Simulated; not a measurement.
# Simulated XPS, UPS and emission spectra of PbBi2Te2S2, part 2 of 3

Aim: the valence spectrum of PbBi2Te2S2 from He I to hard X-rays, and which orbitals make each feature. Spin–orbit coupling is left out of the bands throughout.

DFT, PBE, plane-wave PAW, default files, scalar-relativistic (the session's first sound run).

So far: The starting structure; Self-consistent run, DOS and bands.

## (2) Self-consistent run, DOS and bands (continued)

Sums over each group's atoms; left-over states aren't shared out by site. Site centres, by row:

```
group  element  shell  occupied states  centre of occupied part (eV)  centre up to the window's top (eV)
  Bi1       Bi     6s            3.936                        -9.837                               -9.68
  Bi1       Bi     6p            5.036                          -4.1                             -0.2969
  Bi1       Bi     5d               20                        -23.01                              -23.01
  Bi3       Bi     6s            3.936                        -9.826                              -9.665
  Bi3       Bi     6p             5.01                         -4.07                             -0.2668
  Bi3       Bi     5d               20                        -23.02                              -23.02
  Pb5       Pb     6s            3.895                        -7.058                              -6.836
  Pb5       Pb     6p            3.069                        -4.714                               1.225
  Pb5       Pb     5d            19.99                         -16.7                               -16.7
  Te7       Te     5s            3.785                        -9.993                              -9.367
  Te7       Te     5p             8.49                        -2.468                              -1.036
  Te9       Te     5s            3.783                        -9.996                              -9.366
  Te9       Te     5p            8.487                        -2.474                              -1.035
  S11        S     3s            1.871                        -11.46                              -10.67
  S11        S     3p            4.696                        -2.861                              -1.609
  S12        S     3s            1.795                        -11.48                              -10.17
  S12        S     3p            4.684                         -2.75                              -1.393
  S13        S     3s            3.663                        -11.46                              -10.41
  S13        S     3p            9.383                        -2.796                              -1.493
```

Shapes are the site's partial DOS without matrix elements, which overweights lines from ligand s bands. Emission peaks, by row:

```
               line  energy (eV)  height (%)
           S K-beta       -7.891       9.895
           S K-beta       -2.441         100
S K-beta, E along x       -7.941        10.2
S K-beta, E along x       -2.541       100.8
S K-beta, E along x       -1.091        88.6
S K-beta, E along y       -7.941        10.2
S K-beta, E along y       -2.541       100.8
S K-beta, E along y       -1.091        88.6
S K-beta, E along z       -7.791       9.467
S K-beta, E along z       -1.591       106.2
             S L2,3       -12.19         100
             S L2,3       -7.691       9.998
```

The broadened DOS, unweighted empty DOS by E, zero at the valence-band maximum; read off at these points:

```
E (eV)  broadened DOS, unweighted empty DOS (states/eV/cell)
-0.250                                                6.5e-5
 0.000                                               0.00202
 0.250                                                0.0256
 0.500                                                 0.193
 0.750                                                 0.927
 1.000                                                  2.87
 1.250                                                  6.04
 1.500                                                  8.99
 1.750                                                  10.4
 2.000                                                  11.2
 2.250                                                  11.4
 2.500                                                  11.2
 2.750                                                  10.6
 3.000                                                  10.4
 3.250                                                  10.4
 3.500                                                  10.2
 3.750                                                  11.0
 4.000                                                  12.5
 4.034                                                  12.5
 4.250                                                  10.1
 4.500                                                  6.53
 4.750                                                  5.60
 5.000                                                  5.23
 5.250                                                  5.39
 5.500                                                  5.65
 5.750                                                  5.69
 6.000                                                  5.84
```

The spectra weight each projected shell by its atomic cross section (Dirac–Hartree–Slater) and angular factor, for linear light with the analyser at 0° from the polarisation. Broadening, on top of any smearing of the DOS itself: a Gaussian of 0.1 eV and a Lorentzian of 0.1 eV plus 0.05 times the binding energy (full widths), Fermi edge at 300 K. Curves are cut 10 eV under the photon energy, above any shell that the free atom's threshold puts out of reach, or at the lower edge of the window: 10.8 eV at 21.2 eV, 24.5 eV at 60 eV, 24.5 eV at 1486.7 eV, 24.5 eV at 2150 eV and 24.5 eV at 5950 eV. Dipole terms alone, which is rough above 3 keV; no background, satellites or final-state effects.

How the area divides among the shells (%):

```
shell  21.2 eV  60 eV  1486.7 eV  2150 eV  5950 eV
Bi 6s      2.0    0.0        1.9      2.1      4.1
Bi 6p     21.4    0.5        1.5      1.7      3.0
Bi 5d      0.0   66.3       56.6     57.4     54.2
Pb 6s      1.3    0.0        0.8      0.9      1.8
Pb 6p      4.1    0.1        0.3      0.4      0.7
Pb 5d      0.0   28.7       26.2     26.4     24.2
Te 5s      0.1    0.4        3.0      3.0      4.7
Te 5p     38.3    0.4        4.6      4.3      4.5
 S 3s      0.0    1.4        3.4      2.9      2.5
 S 3p     32.8    2.2        1.6      0.9      0.2
```

Cross sections used, in Mb an electron:

```
shell  21.2 eV  60 eV  1486.7 eV  2150 eV  5950 eV
Bi 6s     0.44  0.022     5.5e-4   3.0e-4   5.3e-5
Bi 6p      1.4  0.071     3.6e-4   2.0e-4   3.2e-5
Bi 5d        -    3.4     0.0041   0.0021   1.8e-4
Pb 6s     0.31  0.020     4.9e-4   2.7e-4   4.6e-5
Pb 6p     0.99  0.053     2.8e-4   1.6e-4   2.4e-5
Pb 5d        -    2.6     0.0037   0.0018   1.5e-4
Te 5s    0.034  0.061     8.4e-4   4.3e-4   6.2e-5
Te 5p      1.4  0.050     6.2e-4   3.1e-4   3.1e-5
 S 3s        -   0.19     9.8e-4   4.3e-4   3.4e-5
 S 3p      1.1   0.18     2.5e-4   8.0e-5   2.5e-6
```

At this level the gap is 0.32 eV on the path.

## (3) With LDA

This step: DFT, LDA, plane-wave PAW, default files, scalar-relativistic.

The run is repeated with LDA on the same cell, to see how much the levels hang on the functional.

Contents of input.yaml:

```yaml
crystal:
  lattice:
    - [2.136105, 1.2332807968, 26.9100333333]
    - [-2.136105, 1.2332807968, 26.9100333333]
    - [0.0, -2.4665615935, 26.9100333333]
  atoms:
    - { symbol: Bi, position: [0.85483, 0.85483, 0.85483] }
    - { symbol: Bi, position: [0.14517, 0.14517, 0.14517] }
    - { symbol: Bi, position: [0.06385, 0.06385, 0.06385] }
    - { symbol: Bi, position: [0.93615, 0.93615, 0.93615] }
    - { symbol: Pb, position: [0.35449, 0.35449, 0.35449] }
    - { symbol: Pb, position: [0.64551, 0.64551, 0.64551] }
    - { symbol: Te, position: [0.21025, 0.21025, 0.21025] }
    - { symbol: Te, position: [0.78975, 0.78975, 0.78975] }
    - { symbol: Te, position: [0.41926, 0.41926, 0.41926] }
    - { symbol: Te, position: [0.58074, 0.58074, 0.58074] }
    - { symbol: S, position: [0.5, 0.5, 0.5] }
    - { symbol: S, position: [0.0, 0.0, 0.0] }
    - { symbol: S, position: [0.7088, 0.7088, 0.7088] }
    - { symbol: S, position: [0.2912, 0.2912, 0.2912] }
kpoints:
  mp_grid: { grid: [6, 6, 6] }
  band_path:
    path:
      - [[0.0, 0.0, 0.0], [0.5, 0.5, 0.5], [0.831933, 0.168067, 0.5]]
      - [[0.5, -0.168067, 0.168067], [0.5, 0.0, 0.0], [0.0, 0.0, 0.0], [0.334033, -0.334033, 0.0]]
      - [[0.665967, 0.0, 0.334033], [0.5, 0.0, 0.5], [0.0, 0.0, 0.0]]
    npoints: 8
scf:
  occupations: { method: fermi_dirac, width: 0.02 }
  n_extra_bands: 32
hamiltonian:
  xc: lda
  pseudopotentials: { kind: paw }
output:
  forces: true
  stress: true
  dos:
    projected: true
    de: 0.05
    e_range: [-28, 12]
    nscf_kmesh: { grid: [10, 10, 10] }
  fatbands: true
```

Launch:

```
> dft run input.yaml --threads 4 --pin off --max-ram 8192MiB --backend cpu --events-out ev --progress --plain --runs-dir out
```

Elapsed: 2.9 min, on 4 threads of Arm Neoverse V2, shared host; peak memory 3.2 GiB; 11 min of CPU time.

This step gave:

| Quantity | Value |
| --- | --- |
| free energy | -102339.7662 eV |
| Fermi energy | 8.163 eV |
| pressure | -3.077 GPa |
| gap on the k-mesh | 0.2160 eV |
| share of occupied states in no projected shell | 0.0034 of the occupied states in the window |
| gap on the path | 0.216 eV |
| least direct gap on the path | 0.216 eV |

Electronic bands along the path, in eV, zero at the valence-band maximum; v1 is the highest filled band, c1 the lowest empty one:

```
     point     v4     v3     v2     v1    c1    c2    c3    c4
         Γ  -0.76  -0.74  -0.53   0.00  0.22  0.77  1.04  1.21
   halfway  -0.76  -0.76  -0.45  -0.11  0.33  0.69  1.09  1.21
         T  -0.76  -0.76  -0.34  -0.23  0.50  0.53  1.12  1.22
   halfway  -0.81  -0.76  -0.71  -0.60  1.48  1.57  1.59  1.62
        H2  -0.98  -0.94  -0.78  -0.74  1.47  1.71  1.76  2.08
jump to H0  -0.98  -0.94  -0.78  -0.74  1.47  1.71  1.76  2.08
   halfway  -1.08  -1.04  -0.65  -0.65  1.36  1.47  1.69  1.97
         L  -1.32  -1.13  -0.87  -0.63  0.96  1.17  1.71  1.90
   halfway  -0.91  -0.79  -0.68  -0.35  0.88  1.39  1.50  1.79
         Γ  -0.76  -0.74  -0.53   0.00  0.22  0.77  1.04  1.21
   halfway  -0.95  -0.86  -0.58  -0.58  1.38  1.43  1.76  1.79
        S0  -1.04  -0.87  -0.81  -0.73  1.47  1.72  1.75  2.08
jump to S2  -1.04  -0.87  -0.81  -0.73  1.47  1.72  1.75  2.08
   halfway  -1.05  -0.93  -0.86  -0.54  1.17  1.61  1.89  1.97
         F  -1.39  -1.08  -0.93  -0.44  0.75  1.33  1.74  1.77
   halfway  -0.92  -0.80  -0.62  -0.45  0.98  1.23  1.61  1.81
         Γ  -0.76  -0.74  -0.53   0.00  0.22  0.77  1.04  1.21
```

Of the projections kept (Bi s, Bi p, Pb s, Pb p, Te s, Te p, S s, S p, not projected), the largest for each band there; the rest of the weight can lie on other orbitals:

```
point         v4         v3         v2         v1         c1         c2         c3         c4
    Γ  Te p 0.73   S p 0.48  Bi p 0.36  Te p 0.56  Bi p 0.44  Te p 0.50  Bi p 0.42  Bi p 0.63
    T  Te p 0.73  Te p 0.73  Bi p 0.27  Te p 0.40  Te p 0.36  Bi p 0.42  Bi p 0.36  Bi p 0.64
   H2   S p 0.55  Te p 0.45   S p 0.48   S p 0.44  Bi p 0.53  Bi p 0.42  Bi p 0.43  Pb p 0.42
   H0   S p 0.55  Te p 0.45   S p 0.48   S p 0.44  Bi p 0.53  Bi p 0.42  Bi p 0.43  Pb p 0.42
    L   S p 0.50  Te p 0.60  Te p 0.51   S p 0.47  Pb p 0.37  Bi p 0.52  Bi p 0.43  Bi p 0.59
    Γ  Te p 0.73   S p 0.48  Bi p 0.36  Te p 0.56  Bi p 0.44  Te p 0.50  Bi p 0.42  Bi p 0.63
```

The DOS has structure finer than the step of the table below, so its rows give means over 1 eV, whole bins alone (the curve runs from -24.4 to 6.73 eV). Peaks (eV: height): total -22.9: 400, -16.6: 144; S 3p -3.2: 5.14, -2.2: 5.53, -1.3: 4.98, -0.7: 5.49; Te 5p -3.4: 3.92, -2.2: 4.71, -1.5: 6.44, -1.1: 6.96; Bi 6p 1.4: 4.85, 1.6: 5.15, 1.8: 5.95, 2.5: 6.06; Te 5s -11.3: 5.42, -10.0: 3.56.

DOS against E, zero at the valence-band maximum; means over each step; 7 of 11 lines; values in states/eV/cell:

```
E (eV)  total     S 3p    Te 5p    Bi 6p    Te 5s    Bi 6s     S 3s
   -23   40.0   0.0114   0.0198  0.00224  0.00953   1.1e-4  0.00538
   -22      0        0        0        0        0        0        0
   -21      0        0        0        0        0        0        0
   -20      0        0        0        0        0        0        0
   -19      0        0        0        0        0        0        0
   -18      0        0        0        0        0        0        0
   -17   17.6   0.0359   4.5e-5  0.00228   1.4e-5   4.7e-4   0.0489
   -16   2.41  0.00272        0   1.7e-4        0   3.5e-5   3.5e-4
   -15      0        0        0        0        0        0        0
   -14  0.181   6.5e-4  0.00539  0.00814   0.0222   0.0742   0.0684
   -13   3.17   0.0398   0.0747    0.194    0.322    0.910     1.37
   -12   6.98   0.0608    0.112    0.402    0.934     1.18     3.71
   -11   5.68   0.0779    0.184    0.348     1.99     1.90     1.10
   -10   4.94   0.0974    0.142    0.241     2.53     1.75    0.137
    -9   2.87   0.0920   0.0989   0.0987     1.20     1.15    0.156
    -8   3.63    0.540   0.0114   0.0248   0.0821    0.117    0.283
    -7  0.548   0.0657  0.00117  0.00192  0.00258  0.00827    0.124
    -6      0        0        0        0        0        0        0
    -5   2.22    0.729    0.457    0.783   0.0332  0.00399  0.00358
    -4   7.47     2.56     1.83     2.27   0.0904   0.0351   0.0415
    -3   12.6     4.74     3.55     2.93    0.145    0.101    0.111
    -2   11.8     4.53     4.15     1.78    0.113    0.170    0.113
    -1   12.9     4.69     5.82     1.02   0.0917    0.423   0.0630
     0  0.985    0.294    0.441   0.0932   0.0165   0.0548  0.00777
     1   4.10    0.175    0.966     1.73   0.0871   0.0307    0.263
     2   10.9    0.657     2.67     5.00    0.145   0.0388    0.239
     3   10.5     1.53     2.05     4.20    0.105   0.0210   0.0770
     4   10.3     1.98    0.912     1.82   0.0356  0.00986   0.0277
     5   5.50    0.612    0.109    0.199  0.00560  0.00153  0.00780
     6   5.99   0.0729   0.0728    0.111  0.00657  0.00150  0.00344
```

Maxima picked by a test of local sharpness, so broad peaks and shoulders can be missing; peaks within 0.45 eV of a curve's cut are left out. Valence peaks, by row:

```
photon energy (eV)  binding energy (eV)  height (% of the maximum within 13 eV)  main shell  its share (%)
              21.2                9.692                                   7.946       Bi 6s          43.03
              21.2                7.992                                   7.863        S 3p           40.7
              21.2                2.492                                   96.17       Te 5p          36.43
              21.2                1.142                                     100       Te 5p          52.64
              40.8                22.84                                    1525       Bi 5d          99.13
              40.8                16.59                                    1707       Pb 5d          98.83
              40.8                12.09                                   85.14        S 3s          44.17
              40.8                3.142                                     100       Bi 6p          38.49
              40.8                1.342                                   93.36       Te 5p          47.14
              1487                22.84                                    1096       Bi 5d          99.52
              1487                16.59                                   627.8       Pb 5d           97.5
              1487                11.59                                     100        S 3s          40.99
              1487                9.892                                   65.24       Te 5s          48.78
              1487                8.042                                   35.59       Pb 6s          43.89
              1487                2.392                                   82.61       Te 5p          48.34
              1487                1.092                                   94.87       Te 5p          62.42
              9252                22.84                                     581       Bi 5d           99.5
              9252                16.59                                   320.2       Pb 5d          97.13
              9252                11.34                                     100       Te 5s          38.56
              9252                9.842                                   83.96       Te 5s          50.01
              9252                8.042                                   47.35       Pb 6s           62.9
              9252                1.042                                   66.55       Te 5p           55.9
```

Spectra as before, but with a recipe of its own (widths, and in some runs the light), which changes peak heights and what is resolved: Gaussian 0.45 eV, Lorentzian 0.2 eV plus 0.05 times the binding energy, linear light, analyser at 30°, Fermi edge at 300 K; some photon energies differ too.

The two runs compared:

```
                         quantity  this run  base run  difference
             gap on the path (eV)     0.216    0.3182      -0.102
least direct gap on the path (eV)     0.216    0.3182      -0.102
           gap on the k-mesh (eV)   0.21604   0.31816      -0.102
```

The two runs differ clearly in the gap on the path: 0.216 eV against 0.318 eV.

(Part 2 of 3 ends here.)

[Logs are printed without paths, hosts, clocks, repeated set-up lines and the standing remarks that a program may print on its own settings, such as how far it seeks lower states.]

[Hosts, paths, dates, database ids (printed as entryN), source tags and the programs' standing remarks are cut or masked in the printed files.]

[Maps of the electrostatic potential energy from the program leave out the sawtooth potential of an applied field or a dipole correction, so their vacuum need not be flat; work functions include it.]

[Peak lists hold at most the 14 tallest peaks of each spectrum; further lines can be left out.]
